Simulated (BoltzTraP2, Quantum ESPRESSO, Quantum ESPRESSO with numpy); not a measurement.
# TlCl: deformation potentials from strained cells, part 2 of 2

Aim: how do the band edges of TlCl move and split under small strains? The cell was relaxed beforehand at this level; its volume lies 11.5 % under that of the starting entry.

Quantum ESPRESSO 7.5; DFT LDA, scalar-relativistic, plane waves, GBRV ultrasoft pseudopotentials.

So far. Step 4 (Ground state of the strained cell: uniform, +1 %): The run ends at a pressure of -1.65 GPa. Step 8 (Ground state of the strained cell: along z, +1 %): The run ends at a pressure of -0.95 GPa.

The database entry behind the starting cell differs from later determinations by our own check (0.1 to 0.3 % short, probably kX units), so it need not match the best structure at ambient conditions.

## Step 10: Ground state of the strained cell: along z, -1 %

The opposite sign, so that central differences cancel the even orders.

The cell differs from the one that the last finished run ended in (c 3.719 → 3.645 Å).

scf.in

```
&control
   calculation = 'scf'
   prefix = 'x'
   outdir = './tmp'
   pseudo_dir = './pseudo'
   tprnfor = .true.
   tstress = .true.
/
&system
   ibrav = 0
   nat = 2
   ntyp = 2
   ecutwfc = 40.0
   ecutrho = 240.0
   occupations = 'fixed'
   nbnd = 12
/
&electrons
   conv_thr = 1.0d-10
   mixing_beta = 0.7
   electron_maxstep = 100
/
ATOMIC_SPECIES
 Tl    204.3800  Tl.upf
 Cl     35.4500  Cl.upf
CELL_PARAMETERS angstrom
     3.681696780    0.000000000    0.000000000
     0.000000000    3.681696780    0.000000000
     0.000000000    0.000000000    3.644879812
ATOMIC_POSITIONS crystal
 Tl     0.000000000   0.000000000   0.000000000
 Cl     0.500000000   0.500000000   0.500000000
K_POINTS automatic
 6 6 6 0 0 0
```

Started as:

```sh
$ OMP_NUM_THREADS=1 mpirun -n 4 pw.x -nk 4 -in scf.in > scf.out
```

The log of the run:

```text
[banner, memory and clock lines left out]
Program PWSCF v.7.5

     Message from routine setup:
     using ibrav=0 with symmetry is DISCOURAGED, use correct ibrav instead

     G-vector sticks info

     bravais-lattice index     =            0
     lattice parameter (alat)  =       6.9574  a.u.
     unit-cell volume          =     333.4079 (a.u.)^3
     number of atoms/cell      =            2
     number of atomic types    =            2
     number of electrons       =        20.00
[...]
Total force =     0.000000     Total SCF correction =     0.000000

     Computing stress (Cartesian axis) and pressure

     negative rho (up, down):  6.462E-02 0.000E+00
          total   stress  (Ry/bohr**3)                   (kbar)     P=       -1.55
  -0.00001671   0.00000000   0.00000000           -2.46        0.00        0.00
   0.00000000  -0.00001671   0.00000000            0.00       -2.46        0.00
   0.00000000   0.00000000   0.00000178            0.00        0.00        0.26

     XML data file, charge density, pseudopotentials, collected wavefunctions
[key lines of the parts left out:]
!    total energy              =    -178.28494815 Ry
convergence has been achieved in  12 iterations
```

Run time: 4.5 s. Hardware: 4 MPI ranks of Arm Neoverse V2, shared host; peak memory 0.22 GiB; 18 s of CPU time.

The run ends at a pressure of -0.16 GPa.

## Step 11: Strained cell: along z, -1 %

bands.in

```
&control
  verbosity = 'high'
   calculation = 'bands'
   prefix = 'x'
   outdir = './tmp'
   pseudo_dir = './pseudo'
/
&system
  nbnd = 18
   ibrav = 0
   nat = 2
   ntyp = 2
   ecutwfc = 40.0
   ecutrho = 240.0
   occupations = 'fixed'
/
&electrons
  diago_full_acc = .true.
  diago_thr_init = 1.0d-9
   conv_thr = 1.0d-10
   mixing_beta = 0.7
   electron_maxstep = 100
/
ATOMIC_SPECIES
 Tl    204.3800  Tl.upf
 Cl     35.4500  Cl.upf
CELL_PARAMETERS angstrom
     3.681696780    0.000000000    0.000000000
     0.000000000    3.681696780    0.000000000
     0.000000000    0.000000000    3.644879812
ATOMIC_POSITIONS crystal
 Tl     0.000000000   0.000000000   0.000000000
 Cl     0.500000000   0.500000000   0.500000000
K_POINTS crystal
 7
   0.000000000  0.000000000  0.500000000 1
   0.000000000  0.500000000  0.000000000 1
   0.500000000  0.000000000  0.000000000 1
   0.500000000  0.500000000  0.500000000 1
   0.000000000  0.000000000  0.500000000 1
   0.000000000  0.500000000  0.000000000 1
   0.500000000  0.000000000  0.000000000 1
```

Started as:

```sh
$ OMP_NUM_THREADS=1 mpirun -n 4 pw.x -nk 4 -in bands.in > bands.out
```

The log of the run:

```text
[banner, memory and clock lines left out]
Program PWSCF v.7.5

     Atomic positions and unit cell read from directory:
     ./tmp/x.save/

     Message from routine setup:
     using ibrav=0 with symmetry is DISCOURAGED, use correct ibrav instead

     G-vector sticks info

     bravais-lattice index     =            0
     lattice parameter (alat)  =       6.9574  a.u.
     unit-cell volume          =     333.4079 (a.u.)^3
     number of atoms/cell      =            2
     number of atomic types    =            2
     number of electrons       =        20.00
[...]
-7.1712  -3.1822  -2.9882  -2.9764  -2.9713  -2.8291   0.5453   5.4420
[...]
21.6687  21.9788

          k = 0.5000 0.0000 0.0000 (  1422 PWs)   bands (ev):

[...]
21.6687  21.9788

          k = 0.5000 0.5000 0.5051 (  1440 PWs)   bands (ev):

[...]
23.4774  23.5857

     [... levels at further points cut ...]
          k = 0.5000 0.0000 0.0000 (  1422 PWs)   bands (ev):

    -7.1712  -3.1822  -2.9882  -2.9764  -2.9713  -2.8291   0.5453   5.4420
     5.5006   7.0449   8.5731  13.2595  13.4657  14.9914  18.6674  20.7048
    21.6687  21.9788

     XML data file, pseudopotentials, collected wavefunctions
```

Elapsed: 1.5 s, on 4 MPI ranks; peak memory 0.22 GiB; 5.7 s of CPU time.

From the highest filled level of the list; bands 1 to 10 are filled. Levels at the listed points:

```
 k1   k2   k3  band 8 (eV)  band 9 (eV)  band 10 (eV)  band 11 (eV)  band 12 (eV)  band 13 (eV)
  0    0  0.5       -1.591       -1.591       -0.0182         1.458         6.277         6.277
  0  0.5    0       -1.603       -1.544             0         1.528         6.215         6.421
0.5    0    0       -1.603       -1.544             0         1.528         6.215         6.421
0.5  0.5  0.5       -2.692       -2.692        -2.207         1.697         1.767         1.767
  0    0  0.5       -1.591       -1.591       -0.0182         1.458         6.277         6.277
  0  0.5    0       -1.603       -1.544             0         1.528         6.215         6.421
0.5    0    0       -1.603       -1.544             0         1.528         6.215         6.421
```

## Step 12: Ground state of the strained cell: shear along [111], +1 %

A shear along [111] gives the trigonal potential and C44.

The cell differs from the one that the last finished run ended in (c 3.645 → 3.682 Å, α 90.0 → 88.8°, β 90.0 → 88.8°, γ 90.0 → 88.8°).

Edit scf.in of step 10 so:

```diff
@@ -26,5 +26,5 @@
 CELL_PARAMETERS angstrom
-     3.681696780    0.000000000    0.000000000
-     0.000000000    3.681696780    0.000000000
-     0.000000000    0.000000000    3.644879812
+     3.681696780    0.036816968    0.036816968
+     0.036816968    3.681696780    0.036816968
+     0.036816968    0.036816968    3.681696780
 ATOMIC_POSITIONS crystal
```

Started as:

```sh
$ OMP_NUM_THREADS=1 mpirun -n 4 pw.x -nk 4 -in scf.in > scf.out
```

The log of the run:

```text
[banner, memory and clock lines left out]
Program PWSCF v.7.5

     Message from routine setup:
     using ibrav=0 with symmetry is DISCOURAGED, use correct ibrav instead

     G-vector sticks info

     bravais-lattice index     =            0
     lattice parameter (alat)  =       6.9581  a.u.
     unit-cell volume          =     336.6753 (a.u.)^3
     number of atoms/cell      =            2
     number of atomic types    =            2
     number of electrons       =        20.00
[...]
Total force =     0.000000     Total SCF correction =     0.000000

     Computing stress (Cartesian axis) and pressure

     negative rho (up, down):  6.471E-02 0.000E+00
          total   stress  (Ry/bohr**3)                   (kbar)     P=       -4.99
  -0.00003389  -0.00001858  -0.00001858           -4.99       -2.73       -2.73
  -0.00001858  -0.00003389  -0.00001858           -2.73       -4.99       -2.73
  -0.00001858  -0.00001858  -0.00003389           -2.73       -2.73       -4.99

     XML data file, charge density, pseudopotentials, collected wavefunctions
[key lines of the parts left out:]
!    total energy              =    -178.28489408 Ry
convergence has been achieved in  12 iterations
```

It took 4.1 s on 4 MPI ranks; peak memory 0.22 GiB; 16 s of CPU time.

The run ends at a pressure of -0.50 GPa.

## Step 13: Strained cell: shear along [111], +1 %

Edit bands.in of step 11 so:

```diff
@@ -27,5 +27,5 @@
 CELL_PARAMETERS angstrom
-     3.681696780    0.000000000    0.000000000
-     0.000000000    3.681696780    0.000000000
-     0.000000000    0.000000000    3.644879812
+     3.681696780    0.036816968    0.036816968
+     0.036816968    3.681696780    0.036816968
+     0.036816968    0.036816968    3.681696780
 ATOMIC_POSITIONS crystal
```

Started as:

```sh
$ OMP_NUM_THREADS=1 mpirun -n 4 pw.x -nk 4 -in bands.in > bands.out
```

The log of the run:

```text
[banner, memory and clock lines left out]
Program PWSCF v.7.5

     Atomic positions and unit cell read from directory:
     ./tmp/x.save/

     Message from routine setup:
     using ibrav=0 with symmetry is DISCOURAGED, use correct ibrav instead

     G-vector sticks info

     bravais-lattice index     =            0
     lattice parameter (alat)  =       6.9581  a.u.
     unit-cell volume          =     336.6753 (a.u.)^3
     number of atoms/cell      =            2
     number of atomic types    =            2
     number of electrons       =        20.00
[...]
-7.2631  -3.3002  -3.1124  -3.1086  -3.0991  -2.9624   0.4778   5.3313
[...]
21.4461  21.9178

          k = 0.5001-0.0050-0.0050 (  1432 PWs)   bands (ev):

[...]
21.4461  21.9178

          k = 0.4902 0.4902 0.4902 (  1424 PWs)   bands (ev):

[...]
23.3538  23.3538

     [... levels at further points cut ...]
          k = 0.5001-0.0050-0.0050 (  1432 PWs)   bands (ev):

    -7.2631  -3.3002  -3.1124  -3.1086  -3.0991  -2.9624   0.4778   5.3313
     5.3556   6.8901   8.4207  13.1152  13.2757  14.8955  18.4799  20.4782
    21.4461  21.9178

     XML data file, pseudopotentials, collected wavefunctions
```

Run time: 1.5 s. Hardware: 4 MPI ranks; peak memory 0.22 GiB.

From the highest filled level of the list; bands 1 to 10 are filled. Levels at the listed points:

```csv
k1,k2,k3,band 8 (eV),band 9 (eV),band 10 (eV),band 11 (eV),band 12 (eV),band 13 (eV)
0,0,0.5,-1.559,-1.534,0,1.531,6.225,6.386
0,0.5,0,-1.559,-1.534,0,1.531,6.225,6.386
0.5,0,0,-1.559,-1.534,0,1.531,6.225,6.386
0.5,0.5,0.5,-2.633,-2.633,-2.125,1.662,1.856,1.856
0,0,0.5,-1.559,-1.534,0,1.531,6.225,6.386
0,0.5,0,-1.559,-1.534,0,1.531,6.225,6.386
0.5,0,0,-1.559,-1.534,0,1.531,6.225,6.386
```

## Step 14: Ground state of the strained cell: shear along [111], -1 %

The opposite sign, so that central differences cancel the even orders.

The cell differs from the one that the last finished run ended in (α 88.8 → 91.1°, β 88.8 → 91.1°, γ 88.8 → 91.1°).

Edit scf.in of step 12 so:

```diff
@@ -26,5 +26,5 @@
 CELL_PARAMETERS angstrom
-     3.681696780    0.036816968    0.036816968
-     0.036816968    3.681696780    0.036816968
-     0.036816968    0.036816968    3.681696780
+     3.681696780   -0.036816968   -0.036816968
+    -0.036816968    3.681696780   -0.036816968
+    -0.036816968   -0.036816968    3.681696780
 ATOMIC_POSITIONS crystal
```

Started as:

```sh
$ OMP_NUM_THREADS=1 mpirun -n 4 pw.x -nk 4 -in scf.in > scf.out
```

The log of the run:

```text
[banner, memory and clock lines left out]
Program PWSCF v.7.5

     Message from routine setup:
     using ibrav=0 with symmetry is DISCOURAGED, use correct ibrav instead

     G-vector sticks info

     bravais-lattice index     =            0
     lattice parameter (alat)  =       6.9581  a.u.
     unit-cell volume          =     336.6739 (a.u.)^3
     number of atoms/cell      =            2
     number of atomic types    =            2
     number of electrons       =        20.00
[...]
Total force =     0.000000     Total SCF correction =     0.000000

     Computing stress (Cartesian axis) and pressure

     negative rho (up, down):  6.471E-02 0.000E+00
          total   stress  (Ry/bohr**3)                   (kbar)     P=       -4.81
  -0.00003268   0.00002489   0.00002489           -4.81        3.66        3.66
   0.00002489  -0.00003268   0.00002489            3.66       -4.81        3.66
   0.00002489   0.00002489  -0.00003268            3.66        3.66       -4.81

     XML data file, charge density, pseudopotentials, collected wavefunctions
[key lines of the parts left out:]
!    total energy              =    -178.28485440 Ry
convergence has been achieved in  16 iterations
```

The job ended after 4.9 s (4 MPI ranks; peak memory 0.22 GiB).

The run ends at a pressure of -0.48 GPa.

## Step 15: Strained cell: shear along [111], -1 %

Edit bands.in of step 13 so:

```diff
@@ -27,5 +27,5 @@
 CELL_PARAMETERS angstrom
-     3.681696780    0.036816968    0.036816968
-     0.036816968    3.681696780    0.036816968
-     0.036816968    0.036816968    3.681696780
+     3.681696780   -0.036816968   -0.036816968
+    -0.036816968    3.681696780   -0.036816968
+    -0.036816968   -0.036816968    3.681696780
 ATOMIC_POSITIONS crystal
```

Started as:

```sh
$ OMP_NUM_THREADS=1 mpirun -n 4 pw.x -nk 4 -in bands.in > bands.out
```

The log of the run:

```text
[banner, memory and clock lines left out]
Program PWSCF v.7.5

     Atomic positions and unit cell read from directory:
     ./tmp/x.save/

     Message from routine setup:
     using ibrav=0 with symmetry is DISCOURAGED, use correct ibrav instead

     G-vector sticks info

     bravais-lattice index     =            0
     lattice parameter (alat)  =       6.9581  a.u.
     unit-cell volume          =     336.6739 (a.u.)^3
     number of atoms/cell      =            2
     number of atomic types    =            2
     number of electrons       =        20.00
[...]
-7.2631  -3.3002  -3.1144  -3.1062  -3.0994  -2.9624   0.4776   5.3287
[...]
21.4532  21.9199

          k = 0.5002 0.0051 0.0051 (  1432 PWs)   bands (ev):

[...]
21.4532  21.9199

          k = 0.5103 0.5103 0.5103 (  1436 PWs)   bands (ev):

[...]
23.3555  23.3555

     [... levels at further points cut ...]
          k = 0.5002 0.0051 0.0051 (  1432 PWs)   bands (ev):

    -7.2631  -3.3002  -3.1144  -3.1062  -3.0994  -2.9624   0.4776   5.3287
     5.3579   6.8915   8.4206  13.1346  13.2544  14.8986  18.4796  20.4879
    21.4532  21.9199

     XML data file, pseudopotentials, collected wavefunctions
```

It took 1.5 s on 4 MPI ranks; peak memory 0.22 GiB; 5.7 s of CPU time.

From the highest filled level of the list; bands 1 to 10 are filled. Levels at the listed points:

```csv
k1,k2,k3,band 8 (eV),band 9 (eV),band 10 (eV),band 11 (eV),band 12 (eV),band 13 (eV)
0,0,0.5,-1.563,-1.534,0,1.529,6.243,6.363
0,0.5,0,-1.563,-1.534,0,1.529,6.243,6.363
0.5,0,0,-1.563,-1.534,0,1.529,6.243,6.363
0.5,0.5,0.5,-2.674,-2.674,-2.107,1.722,1.722,1.928
0,0,0.5,-1.563,-1.534,0,1.529,6.243,6.363
0,0.5,0,-1.563,-1.534,0,1.529,6.243,6.363
0.5,0,0,-1.563,-1.534,0,1.529,6.243,6.363
```

## Step 16: Deformation potentials

Levels of different cells share no zero. Differences between bands need none; single edges are taken against the potential at the nuclei.

This step: DFT LDA, scalar-relativistic, plane waves, GBRV ultrasoft pseudopotentials (Quantum ESPRESSO with numpy post-processing).

Numbers from this step:

| Item | Value |
| --- | --- |
| bulk modulus | 39 GPa |
| conduction volume potential | -0.804 eV, from the electrostatic potential at the nuclei |
| valence volume potential | -3.725 eV, from the electrostatic potential at the nuclei |
| C11 | 57.2 GPa |
| C12 | 30.9 GPa |
| C44 | 16 GPa |
| Ξu of the X valleys | 6.996 eV, Herring-Vogt Xi_u of that conduction valley |
| effective acoustic potentials | 5.58 eV, electrons, as the scattering model takes them: the volume part, with a shear part where a uniaxial potential or b and d were obtained; below cubic symmetry the r.m.s. over the strain directions that were run, each counted once |
| volume deformation potential of the gap | 2.921 eV, dE_gap/dlnV |
| pressure coefficient of the gap | -74.8 meV/GPa |

Central differences at +-0.01; hydro per unit volume strain; trig: xy = yz = xz; mean over a degenerate set; potential at the nuclei: smooth potential under a Gaussian of 0.2 Å, mean over atoms; neither reference gives absolute potentials. Deformation, by row:

| strain | band | point | kx (Å⁻¹) | ky (Å⁻¹) | kz (Å⁻¹) | dE/d(strain), from the electrostatic potential at the nuclei (eV) | the same from the deepest semicore band (eV) | lowest branch less the mean (eV) | highest branch less the mean (eV) |
| --- | --- | --- | --- | --- | --- | --- | --- | --- | --- |
| hydro | conduction | X | 0 | 0 | -0.853 | -0.804 | - | - | - |
| hydro | conduction | R | -0.853 | -0.853 | -0.853 | 1.266 | - | 0 | 0 |
| hydro | valence | X | 0 | 0 | -0.853 | -3.725 | - | - | - |
| zz | conduction | X | 0 | 0 | -0.853 | 3.864 | - | - | - |
| zz | conduction | X | 0 | -0.853 | 0 | -3.132 | - | - | - |
| zz | conduction | R | -0.853 | -0.853 | -0.853 | 1.266 | - | -2.319 | 4.639 |
| zz | valence | X | 0 | 0 | -0.853 | -2.486 | - | - | - |
| zz | valence | X | 0 | -0.853 | 0 | -4.338 | - | - | - |
| trig | conduction | X | 0 | 0 | -0.853 | 0.016 | - | - | - |
| trig | conduction | R | -0.853 | -0.853 | -0.853 | 0.004 | - | -13.34 | 6.672 |
| trig | valence | X | 0 | 0 | -0.853 | -0.056 | - | - | - |

One per cent more volume, by uniform scaling, moves the gap of 1.54 eV by +29 meV.

## Step 17: What came out

```yaml
bulk_modulus: 39 GPa
conduction_volume_potential: -0.804 eV, from the electrostatic potential at the nuclei
valence_volume_potential: -3.725 eV, from the electrostatic potential at the nuclei
c11: 57.2 GPa
c12: 30.9 GPa
c44: 16 GPa
u_of_the_x_valleys: 6.996 eV, Herring-Vogt Xi_u of that conduction valley
effective_acoustic_potentials: 5.58 eV, electrons, as the scattering model takes them: the volume part, with a shear part where a uniaxial potential or b and d were obtained; below cubic symmetry the r.m.s. over the strain directions that were run, each counted once
volume_deformation_potential_of_the_gap: 2.921 eV, dE_gap/dlnV
pressure_coefficient_of_the_gap: -74.8 meV/GPa
```

In words: The gap changes by 2.92 eV per unit of uniform volume strain, and by -75 meV per GPa of hydrostatic pressure. Uniform shrinking of the cell narrows the gap. A stretch along a cube axis splits the equivalent conduction valleys, which repopulates them and changes the conductivity mass. Differences between bands need no reference. Shifts of a single edge depend on the reference, and the one used here is not absolute. Spin–orbit coupling is left out, which can shift and split bands of the heavier elements.

[Launcher and loader lines and one remark on files are left out of these logs.]

[Logs are printed without paths, hosts, clocks, repeated set-up lines and the standing remarks that a program may print on its own settings, such as how far it seeks lower states.]

[Hosts, paths, dates, database ids (printed as entryN), source tags and the programs' standing remarks are cut or masked in the printed files.]
